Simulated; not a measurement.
# Charge state +1 of Na_Al in Al2O3 (R-3c)

Aim: the structure, spin and electronic states of Na_Al in Al2O3 (R-3c) with charge +1. The model is a cell of 80 host atoms with 1 Al taken out and 1 Na put in.

Main program and level: unnamed code; plane-wave PAW DFT, PBEsol; relaxation and single points of a defect supercell at fixed charge in a uniform background.

## Step 1: The structure

The cell holds 80 atoms: 31 Al, 1 Na and 48 O. Its edges and angles: a = 10.278 Å, b = 10.278 Å, c = 10.278 Å, α = 55.3°, β = 55.3°, γ = 55.3°. It derives from Al2O3 (space group R-3c). Nearest the centre at fractional (0.426, 0.426, 0.426): Na2 at 0.00 Å, O49 at 1.86 Å, O20 at 1.86 Å, O26 at 1.86 Å, O47 at 1.97 Å, O25 at 1.97 Å, O18 at 1.97 Å, Al1 at 2.66 Å. The cell carries charge +1.

Known beforehand: the electronic dielectric constant, (3.29, 3.29, 3.26), and the static one, (9.66, 9.66, 11.75), from a response run on this crystal (DFPT, PBEsol) at that run's own cell.

The cell's shortest repeat is 9.5 Å.

The total moment is held at 3 μB.

## Step 2: Relaxation, PBEsol

Each atom starts 0.05 Å or so off its site in a random direction: a symmetric start keeps its symmetry, and would miss off-centre moves and Jahn–Teller distortions. Forces are taken at one point at (¼, ¼, ¼). The cell holds 1 electron fewer than the neutral one, with a uniform background that keeps it neutral on the whole. The moment is locked at 3 μB to get this spin state; other moments, where tried, are runs of their own.

qp1_M3.relax/input.yaml reads:

```yaml
crystal:
  lattice:
    - [4.77330533, 2.75586912, 8.67524507]
    - [-4.77330533, 2.75586912, 8.67524507]
    - [0.0, -5.51173823, 8.67524507]
  atoms:
    - { symbol: Al, position: [0.3239766, 0.3239766, 0.3239766] }
    - { symbol: Na, position: [0.4260234, 0.4260234, 0.4260234] }
    - { symbol: Al, position: [0.0739766, 0.0739766, 0.0739766] }
    - { symbol: Al, position: [0.1760234, 0.1760234, 0.1760234] }
    - { symbol: O, position: [0.22208415, 0.02791585, 0.375] }
    - { symbol: O, position: [0.47208415, 0.125, 0.27791585] }
    - { symbol: O, position: [0.02791585, 0.375, 0.22208415] }
    - { symbol: O, position: [0.375, 0.22208415, 0.02791585] }
    - { symbol: O, position: [0.125, 0.27791585, 0.47208415] }
    - { symbol: O, position: [0.27791585, 0.47208415, 0.125] }
    - { symbol: Al, position: [0.3239766, 0.3239766, 0.8239766] }
    - { symbol: Al, position: [0.4260234, 0.4260234, 0.9260234] }
    - { symbol: Al, position: [0.0739766, 0.0739766, 0.5739766] }
    - { symbol: Al, position: [0.1760234, 0.1760234, 0.6760234] }
    - { symbol: O, position: [0.22208415, 0.02791585, 0.875] }
    - { symbol: O, position: [0.47208415, 0.125, 0.77791585] }
    - { symbol: O, position: [0.02791585, 0.375, 0.72208415] }
    - { symbol: O, position: [0.375, 0.22208415, 0.52791585] }
    - { symbol: O, position: [0.125, 0.27791585, 0.97208415] }
    - { symbol: O, position: [0.27791585, 0.47208415, 0.625] }
    - { symbol: Al, position: [0.3239766, 0.8239766, 0.3239766] }
    - { symbol: Al, position: [0.4260234, 0.9260234, 0.4260234] }
    - { symbol: Al, position: [0.0739766, 0.5739766, 0.0739766] }
    - { symbol: Al, position: [0.1760234, 0.6760234, 0.1760234] }
    - { symbol: O, position: [0.22208415, 0.52791585, 0.375] }
    - { symbol: O, position: [0.47208415, 0.625, 0.27791585] }
    - { symbol: O, position: [0.02791585, 0.875, 0.22208415] }
    - { symbol: O, position: [0.375, 0.72208415, 0.02791585] }
    - { symbol: O, position: [0.125, 0.77791585, 0.47208415] }
    - { symbol: O, position: [0.27791585, 0.97208415, 0.125] }
    - { symbol: Al, position: [0.3239766, 0.8239766, 0.8239766] }
    - { symbol: Al, position: [0.4260234, 0.9260234, 0.9260234] }
    - { symbol: Al, position: [0.0739766, 0.5739766, 0.5739766] }
    - { symbol: Al, position: [0.1760234, 0.6760234, 0.6760234] }
    - { symbol: O, position: [0.22208415, 0.52791585, 0.875] }
    - { symbol: O, position: [0.47208415, 0.625, 0.77791585] }
    - { symbol: O, position: [0.02791585, 0.875, 0.72208415] }
    - { symbol: O, position: [0.375, 0.72208415, 0.52791585] }
    - { symbol: O, position: [0.125, 0.77791585, 0.97208415] }
    - { symbol: O, position: [0.27791585, 0.97208415, 0.625] }
    - { symbol: Al, position: [0.8239766, 0.3239766, 0.3239766] }
    - { symbol: Al, position: [0.9260234, 0.4260234, 0.4260234] }
    - { symbol: Al, position: [0.5739766, 0.0739766, 0.0739766] }
    - { symbol: Al, position: [0.6760234, 0.1760234, 0.1760234] }
    - { symbol: O, position: [0.72208415, 0.02791585, 0.375] }
    - { symbol: O, position: [0.97208415, 0.125, 0.27791585] }
    - { symbol: O, position: [0.52791585, 0.375, 0.22208415] }
    - { symbol: O, position: [0.875, 0.22208415, 0.02791585] }
    - { symbol: O, position: [0.625, 0.27791585, 0.47208415] }
    - { symbol: O, position: [0.77791585, 0.47208415, 0.125] }
    - { symbol: Al, position: [0.8239766, 0.3239766, 0.8239766] }
    - { symbol: Al, position: [0.9260234, 0.4260234, 0.9260234] }
    - { symbol: Al, position: [0.5739766, 0.0739766, 0.5739766] }
    - { symbol: Al, position: [0.6760234, 0.1760234, 0.6760234] }
    - { symbol: O, position: [0.72208415, 0.02791585, 0.875] }
    - { symbol: O, position: [0.97208415, 0.125, 0.77791585] }
    - { symbol: O, position: [0.52791585, 0.375, 0.72208415] }
    - { symbol: O, position: [0.875, 0.22208415, 0.52791585] }
    - { symbol: O, position: [0.625, 0.27791585, 0.97208415] }
    - { symbol: O, position: [0.77791585, 0.47208415, 0.625] }
    - { symbol: Al, position: [0.8239766, 0.8239766, 0.3239766] }
    - { symbol: Al, position: [0.9260234, 0.9260234, 0.4260234] }
    - { symbol: Al, position: [0.5739766, 0.5739766, 0.0739766] }
    - { symbol: Al, position: [0.6760234, 0.6760234, 0.1760234] }
    - { symbol: O, position: [0.72208415, 0.52791585, 0.375] }
    - { symbol: O, position: [0.97208415, 0.625, 0.27791585] }
    - { symbol: O, position: [0.52791585, 0.875, 0.22208415] }
    - { symbol: O, position: [0.875, 0.72208415, 0.02791585] }
    - { symbol: O, position: [0.625, 0.77791585, 0.47208415] }
    - { symbol: O, position: [0.77791585, 0.97208415, 0.125] }
    - { symbol: Al, position: [0.8239766, 0.8239766, 0.8239766] }
    - { symbol: Al, position: [0.9260234, 0.9260234, 0.9260234] }
    - { symbol: Al, position: [0.5739766, 0.5739766, 0.5739766] }
    - { symbol: Al, position: [0.6760234, 0.6760234, 0.6760234] }
    - { symbol: O, position: [0.72208415, 0.52791585, 0.875] }
    - { symbol: O, position: [0.97208415, 0.625, 0.77791585] }
    - { symbol: O, position: [0.52791585, 0.875, 0.72208415] }
    - { symbol: O, position: [0.875, 0.72208415, 0.52791585] }
    - { symbol: O, position: [0.625, 0.77791585, 0.97208415] }
    - { symbol: O, position: [0.77791585, 0.97208415, 0.625] }
  host:
    repeats: [2, 2, 2]
    atoms:
      - { symbol: Al, position: [0.6479532, 0.6479532, 0.6479532] }
      - { symbol: Al, position: [0.8520468, 0.8520468, 0.8520468] }
      # ... 8 more atoms of the perfect host
total_charge: 1
basis:
  ecutwfc: 420
  xc_grid: 2
hamiltonian:
  xc: pbesol
  pseudopotentials: { kind: paw, paw: { folder: soft_1 }, xc_functional: pbe }
kpoints:
  mp_grid: { grid: [1, 1, 1], shift: [0.25, 0.25, 0.25] }
magnetization:
  spin_polarized: true
  initial_magnetization: 3
  spin_locking: { lock_magnetization: hard }
scf:
  occupations: { method: fixed }
  max_iter: 60
output:
  forces: true
  charged_corrections:
    epsilon: [3.29, 3.29, 3.26]
    static_epsilon: [9.66, 9.66, 11.75]
    defect_position: [0.426023, 0.426023, 0.426023]
relax:
  f_tol: 0.02
  max_steps: 80
  random_displacement: { amplitude: 0.05, seed: 1177 }
checkpoint:
  write: "../qp1_M3.relax.run"
  compress: false
  write_wavefunctions: true
  write_every: 100000
```

Launch:

```
$ dft run input.yaml --threads 4 --pin off --max-ram 7536MiB --backend cpu --events-out ev --progress --plain --runs-dir out
```

Numbers of over 12 decimals in the logs are rounded to 6 here.

What it wrote:

```text
[... repeated set-up lines and file paths are left out, and long positions are rounded to six places ...]
Engine: dft, aarch64-unknown-linux-gnu
Pseudopotentials: kind: paw
Pseudopotential: Al, paw, valence charge 3, recommended cutoff 420 eV (normal), soft_1/Al.paw
Pseudopotential: Na, paw, valence charge 9, recommended cutoff 420 eV (normal), soft_1/Na.paw
Pseudopotential: O, paw, valence charge 6, recommended cutoff 420 eV (normal), soft_1/O.paw
Functional definition: PBEsol
  exchange = pbesol_x
  correlation = pbesol_c
Crystal: 80 atoms, lattice volume = 684.717 Å³
Basis set: ecut = 420 eV, 13355 PW (Γ), exchange–correlation on 144×144×144 points (8 copies of the dense FFT grid, shifted against one another)
Bands: 276, of which v1, the nominal top of the filled ones, is band 195 counted from 1 (194 counted from 0)
Symmetry: 1 space group operations
k-points: 1
Non-local potential: Al, projectors of the file, l = 0: 2, l = 1: 2, l = 2: 1
Non-local potential: Na, projectors of the file, l = 0: 3, l = 1: 2, l = 2: 1
Non-local potential: O, projectors of the file, l = 0: 2, l = 1: 2, l = 2: 1
PAW form: soft (Blöchl's): semilocal exchange-correlation on the pseudo side does not see the compensation charge
PAW frozen core: Al, regenerated for the run's functional, and the local potential with it (the file was generated under x = pbe(κ = 0.804, μ = 0.219515), c = pbe(β = 0.066725))
PAW frozen core: Na, regenerated for the run's functional, and the local potential with it (the file was generated under x = pbe(κ = 0.804, μ = 0.219515), c = pbe(β = 0.066725))
PAW frozen core: O, regenerated for the run's functional, and the local potential with it (the file was generated under x = pbe(κ = 0.804, μ = 0.219515), c = pbe(β = 0.066725))
PAW one-centre angular grid: Al, 110 points (default); XC on 64 Gauss nodes
PAW one-centre angular grid: Na, 110 points (default); XC on 64 Gauss nodes
PAW one-centre angular grid: O, 110 points (default); XC on 64 Gauss nodes
Initial density: superposition of atomic densities (chi_scale 0.1, normalization cell, long waves kept (reshape's long-wave potential 0.23 eV rms))
Starting moments: Σ|m| = 3 μB on 80 of 80 sites
Initial wavefunctions: pseudopotential atomic-orbital guess
Functional: x = pbesol(κ = 0.804, μ = 0.123457), c = pbesol(β = 0.046)
SCF iter   1: F=—  HF=-44808.208357 eV  |F-HF|=—  |Δ(HF+E_count)|=         —  Δρ=6.28e-2 (↑6.28e-2 ↓6.09e-2)  dr2=1.17e2  dr2_m=3.83e-1  M=3.000 μB ∫|m|=3.010 μB  β_m=0.30  ethr=3.10e-3  ⟨swp⟩=5.0  Hψ=1658  notcnv=0  defer=156
preconditioner: auto → Resta (q_TF=auto, 2.483 Å⁻¹)  ε∞=3.3  [insulator: Δε(μ)=0.062 eV  Ē_g=18.435 eV  n_scr=174 (ndim 8)  ℏωp=27.9 eV  f_vac=0.000  ε∞_Penn≈3.3]
spin=Collinear: Resta preconditioning applied to the charge; magnetization (m = ρ↑ − ρ↓) channel mixes plain (no charge-response kernel on spin).
SCF iter   2: F=—  HF=-44784.895033 eV  |F-HF|=—  |Δ(HF+E_count)|=    2.33e1  Δρ=3.77e-2 (↑3.12e-2 ↓3.77e-2)  dr2=2.99e1  dr2_m=9.91e-1  M=3.000 μB ∫|m|=3.096 μB  β_m=0.40  ethr=3.10e-3  ⟨swp⟩=2.5  Hψ=967  notcnv=0  defer=158
SCF iter   3: F=—  HF=-44778.874829 eV  |F-HF|=—  |Δ(HF+E_count)|=    6.02e0  Δρ=2.96e-2 (↑1.77e-2 ↓2.96e-2)  dr2=1.63e1  dr2_m=5.84e-1  M=3.000 μB ∫|m|=3.184 μB  β_m=0.37  ethr=3.10e-3  ⟨swp⟩=2.5  Hψ=794  notcnv=0  defer=158
SCF iter   4: F=—  HF=-44777.044458 eV  |F-HF|=—  |Δ(HF+E_count)|=    1.83e0  Δρ=2.23e-2 (↑1.09e-2 ↓2.23e-2)  dr2=4.99e0  dr2_m=6.23e-1  M=3.000 μB ∫|m|=3.156 μB  β_m=0.47  ethr=3.10e-3  ⟨swp⟩=2.0  Hψ=718  notcnv=0  defer=158
SCF iter   5: F=—  HF=-44777.336076 eV  |F-HF|=—  |Δ(HF+E_count)|=   2.92e-1  Δρ=2.87e-2 (↑7.99e-3 ↓2.87e-2)  dr2=1.01e1  dr2_m=9.63e-1  M=3.000 μB ∫|m|=3.209 μB  β_m=0.37  ethr=1.28e-3  ⟨swp⟩=2.5  Hψ=700  notcnv=0  defer=159
SCF iter   6: F=—  HF=-44776.612745 eV  |F-HF|=—  |Δ(HF+E_count)|=   7.23e-1  Δρ=1.45e-2 (↑3.60e-3 ↓1.45e-2)  dr2=2.23e0  dr2_m=2.85e-1  M=3.000 μB ∫|m|=3.170 μB  β_m=0.31  ethr=1.28e-3  ⟨swp⟩=2.0  Hψ=695  notcnv=0  defer=158
SCF iter   7: F=—  HF=-44776.541604 eV  |F-HF|=—  |Δ(HF+E_count)|=   7.11e-2  Δρ=9.68e-3 (↑2.47e-3 ↓9.68e-3)  dr2=1.05e0  dr2_m=1.22e-1  M=3.000 μB ∫|m|=3.177 μB  β_m=0.29  ethr=5.73e-4  ⟨swp⟩=2.0  Hψ=572  notcnv=0  defer=158
SCF iter   8: F=—  HF=-44776.499793 eV  |F-HF|=—  |Δ(HF+E_count)|=   4.18e-2  Δρ=3.86e-3 (↑1.40e-3 ↓3.86e-3)  dr2=1.45e-1  dr2_m=2.10e-2  M=3.000 μB ∫|m|=3.171 μB  β_m=0.34  ethr=2.70e-4  ⟨swp⟩=1.5  Hψ=399  notcnv=0  defer=158
SCF iter   9: F=—  HF=-44776.503986 eV  |F-HF|=—  |Δ(HF+E_count)|=   4.19e-3  Δρ=4.12e-3 (↑6.98e-4 ↓4.12e-3)  dr2=1.81e-1  dr2_m=2.54e-2  M=3.000 μB ∫|m|=3.175 μB  β_m=0.29  ethr=3.73e-5  ⟨swp⟩=2.0  Hψ=693  notcnv=0  defer=159
SCF iter  10: F=—  HF=-44776.497965 eV  |F-HF|=—  |Δ(HF+E_count)|=   6.02e-3  Δρ=1.62e-3 (↑5.60e-4 ↓1.62e-3)  dr2=2.74e-2  dr2_m=4.06e-3  M=3.000 μB ∫|m|=3.174 μB  β_m=0.30  ethr=3.73e-5  ⟨swp⟩=1.5  Hψ=399  notcnv=0  defer=158
SCF iter  11: F=—  HF=-44776.497886 eV  |F-HF|=—  |Δ(HF+E_count)|=   7.84e-5  Δρ=1.17e-3 (↑3.56e-4 ↓1.17e-3)  dr2=1.18e-2  dr2_m=2.12e-3  M=3.000 μB ∫|m|=3.175 μB  β_m=0.28  ethr=7.04e-6  ⟨swp⟩=2.0  Hψ=690  notcnv=0  defer=159
[...]
relax step   3: F+E_penalty+E_count = -44780.84246331 eV  Δ(F+E_penalty+E_count) = -1.727e0 eV  max|allowed force component| = 6.589e-1 eV/Å  Δτ_max = 0.1997 Å  (19 SCF iters, dr2 threshold 1.00e-4 eV, accepted)
relax step   4: F+E_penalty+E_count = -44780.93868401 eV  Δ(F+E_penalty+E_count) = -9.622e-2 eV  max|allowed force component| = 1.703e-1 eV/Å  Δτ_max = 0.1217 Å  (17 SCF iters, dr2 threshold 2.78e-5 eV, accepted)
relax step   5: F+E_penalty+E_count = -44780.95452329 eV  Δ(F+E_penalty+E_count) = -1.584e-2 eV  max|allowed force component| = 8.677e-2 eV/Å  Δτ_max = 0.0317 Å  (19 SCF iters, dr2 threshold 1.86e-6 eV, accepted)
relax step   6: F+E_penalty+E_count = -44780.95570164 eV  Δ(F+E_penalty+E_count) = -1.178e-3 eV  max|allowed force component| = 1.130e-1 eV/Å  Δτ_max = 0.0149 Å  (17 SCF iters, dr2 threshold 5.03e-7 eV, accepted)
relax step   7: F+E_penalty+E_count = -44780.95873820 eV  Δ(F+E_penalty+E_count) = -3.037e-3 eV  max|allowed force component| = 3.693e-2 eV/Å  Δτ_max = 0.0094 Å  (14 SCF iters, dr2 threshold 3.31e-6 eV, accepted)
relax step   8: F+E_penalty+E_count = -44780.95903209 eV  Δ(F+E_penalty+E_count) = -2.939e-4 eV  max|allowed force component| = 2.830e-2 eV/Å  Δτ_max = 0.0056 Å  (16 SCF iters, accepted)
[...]
relax step   9: F+E_penalty+E_count = -44780.95907157 eV  Δ(F+E_penalty+E_count) = -3.949e-5 eV  max|allowed force component| = 1.323e-2 eV/Å  Δτ_max = 0.0028 Å  (15 SCF iters, accepted)
NSCF: frozen V_eff on 1 k-points
the band table was solved once a step of the walk had ended and its energy, with any forces and stress, was formed, with the checks that follow a solve (2857 applications of the Hamiltonian). They found nothing against the state; [...]
SCF converged after 15 iterations
Stability checked in part: among states of this total moment the steps that led to this state did not find it unstable. No probe was made; neither looks for a lower state of another moment (fixed_total_moment; see scf.lower_state_search)
Magnetization: 3.0000 μB (196.0000 up, 193.0000 down)
Absolute magnetization: 3.2160 μB (∫|ρ↑−ρ↓|, with the PAW one-centre terms)
Spin contamination: 0.0046 ħ² per cell (⟨S²⟩ above its minimum at these occupations)
Per-site moments (μB) at R_I (Å): [(-0.00129709, 0.779088), (0.011266, 0.853836), (-0.000124957, 0.766231), [... 77 left out ...]
Free energy (F): -44780.959072 eV
Harris-Foulkes:  -44780.959072 eV  (|F-HF|=3.65e-9)
Internal energy: -44780.959072 eV  (E = F + TS)
E sigma→0 (E₀):  -44780.959072 eV
Fermi energy:    7.518779 (↑ 7.358660, ↓ 7.518779) eV
--- Per-component energies (eV) ---
  E_band       = 250.881428
  E_kinetic    = 9163.219549
  E_local      = -16983.231038  (includes V_loc(G=0)·N_el)
  E_nonlocal   = 3099.958775
  E_hartree    = 6351.039307
  E_xc         = -4666.369675
  E_vxc        = -5415.390078  (∫ρ·V_xc dr)
  E_paw        = -22002.902085  (= ΣΔE_a)
  E_vpaw       = -2315.792443  (= ΣTr[D̂ρ^β])
  E_aug_tail   = 0.037965  (compensation charges beyond the density's cutoff)
  E_ewald      = -19745.053694
  E_core_change = 2.341825  (= ΣΔE_core)
  E_smearing   = -0.000000  (= −TS)
  E_closure    = 0.000000  (closes the sum)
  E_deformation_potential = 18.529250  (in the stress; not in F)
  Σ components = -44780.959072   (vs F -44780.959072, Δ=0.00e0)
--- Forces (eV/Å), atoms counted from 1 ---
  atom   1  Al     0.00050419    -0.00036421    -0.01322916
  atom   2  Na     0.00111622     0.00009608     0.01229951
  [... 15 atoms left out ...]
  atom  18  O     -0.00292313     0.00095842     0.00162126
  [... 1 atom left out ...]
  atom  20  O      0.00241936     0.00797878    -0.00258576
  [... 4 atoms left out ...]
  atom  25  O      0.00256252     0.00175665     0.00182476
  atom  26  O      0.00476045    -0.00680076    -0.00204342
  [... 20 atoms left out ...]
  atom  47  O     -0.00043134    -0.00255119     0.00155205
  [... 1 atom left out ...]
  atom  49  O     -0.01024474    -0.00239815    -0.00113841
  [... 3 atoms left out ...]
  atom  53  Al     0.00852793    -0.00377557    -0.00573583
  [... 9 atoms left out ...]
  atom  63  Al    -0.00074153     0.00984940    -0.00483840
  [... 17 atoms left out ...]
  max |Σ_I F_I| component: 2.70e-5 eV/Å
--- Charged-cell corrections in eV (Makov–Payne, q = +1.000 e, ε = [9.660, 9.660, 11.750]) ---
  F (periodic)     = -44780.959072  (uncorrected; the corrections below are reported, never added to it)
  E_corr1          = +0.228800  (monopole, q²α_M/2ε̄L, of the cell on which ε is isotropic)
  F Makov-Payne    = -44780.730272  (F + E_corr1; no measured alignment; for a localised charge, not one spread in a band: unchecked)
  no potential alignment in this run, which stands beside a crystal: run the host's input off dft write-host-input, and read the two finished runs by dft place-levels (neither reads a slab, a wire or a sheet, whose cell leaves a vacuum)
--- Band table (eV) ---
  k-point 0 ↑: bands = ["-40.1674", "-12.5118", "-12.5117", "-12.4301", [... 268 left out ...] "20.5569", "20.5895", "20.6703", "20.7052"]
  k-point 0 ↓: bands = ["-40.1490", "-12.4594", "-12.4593", "-12.3955", [... 268 left out ...] "20.5873", "20.6048", "20.6888", "20.7240"]
--- Relaxed structure (9 steps of the walk, 9 accepted, 0 SCFs on fresh bases) ---
  F+E_penalty+E_count = -44780.95907157 eV   max|allowed force component| = 1.323e-2 eV/Å
  atoms:
    - { symbol: Al, position: [0.327295, 0.327330, 0.327391] }
    - { symbol: Na, position: [0.433291, 0.433308, 0.433389] }
    [... 15 atoms left out ...]
    - { symbol: O, position: [0.373767, 0.207805, 0.532505] }
    [... 1 atom left out ...]
    - { symbol: O, position: [0.247236, 0.476459, 0.655409] }
    [... 4 atoms left out ...]
    - { symbol: O, position: [0.207814, 0.532421, 0.373854] }
    - { symbol: O, position: [0.476432, 0.655339, 0.247328] }
    [... 20 atoms left out ...]
    - { symbol: O, position: [0.532422, 0.373765, 0.207894] }
    [... 1 atom left out ...]
    - { symbol: O, position: [0.655333, 0.247223, 0.476526] }
    [... 3 atoms left out ...]
    - { symbol: Al, position: [0.571472, 0.073467, 0.573794] }
    [... 9 atoms left out ...]
    - { symbol: Al, position: [0.573688, 0.571474, 0.073565] }
    [... 17 atoms left out ...]
```

Elapsed: 3.4 min, on 4 threads of Arm Neoverse V2, shared host; peak memory 2.3 GiB.

The steps of the relaxation:

```csv
step,energy less that of the first step (eV),largest force component (eV/Å)
1,0.0000,4.0205
2,-2.6171,2.6030
3,-4.3438,0.6589
4,-4.4400,0.1703
5,-4.4558,0.0868
6,-4.4570,0.1130
7,-4.4601,0.0369
8,-4.4604,0.0283
9,-4.4604,0.0132
```

The atoms that moved most (Å, from the sites as typed, ahead of the random displacement):

```
atom      dx      dy      dz  length
 O49   0.291  -0.025   0.037   0.295
 O26  -0.124   0.265   0.037   0.295
 O20  -0.167  -0.240   0.037   0.295
 Na2   0.000   0.000   0.192   0.192
 O18   0.062  -0.068  -0.093   0.131
 O47   0.028   0.088  -0.093   0.131
 O25  -0.090  -0.020  -0.093   0.131
 Al1   0.000   0.000   0.089   0.089
```

The largest force component ends at 0.0132 eV/Å, within the tolerance of 0.02 eV/Å. The energy fell by 4.46 eV, counted from the randomly displaced start.

Neighbours of Na2 at the end:

| atom | distance (Å) |
| --- | --- |
| O20 | 2.070 |
| O26 | 2.070 |
| O49 | 2.070 |
| O25 | 2.236 |
| O47 | 2.237 |
| O18 | 2.237 |
| Al1 | 2.758 |
| Al33 | 2.840 |
| Al63 | 2.840 |
| Al53 | 2.840 |

[end of part 1 of 2]

[Logs are printed without paths, hosts, clocks, repeated set-up lines and the standing remarks that a program may print on its own settings, such as how far it seeks lower states.]

[Hosts, paths, dates, database ids (printed as entryN), source tags and the programs' standing remarks are cut or masked in the printed files.]

[A defect's name tells the site on which it was built; relaxed atoms can leave that site.]

[For some hosts the program warned that the k-mesh of the response run may be too coarse for force constants and the static dielectric constant; such warnings are not shown here.]
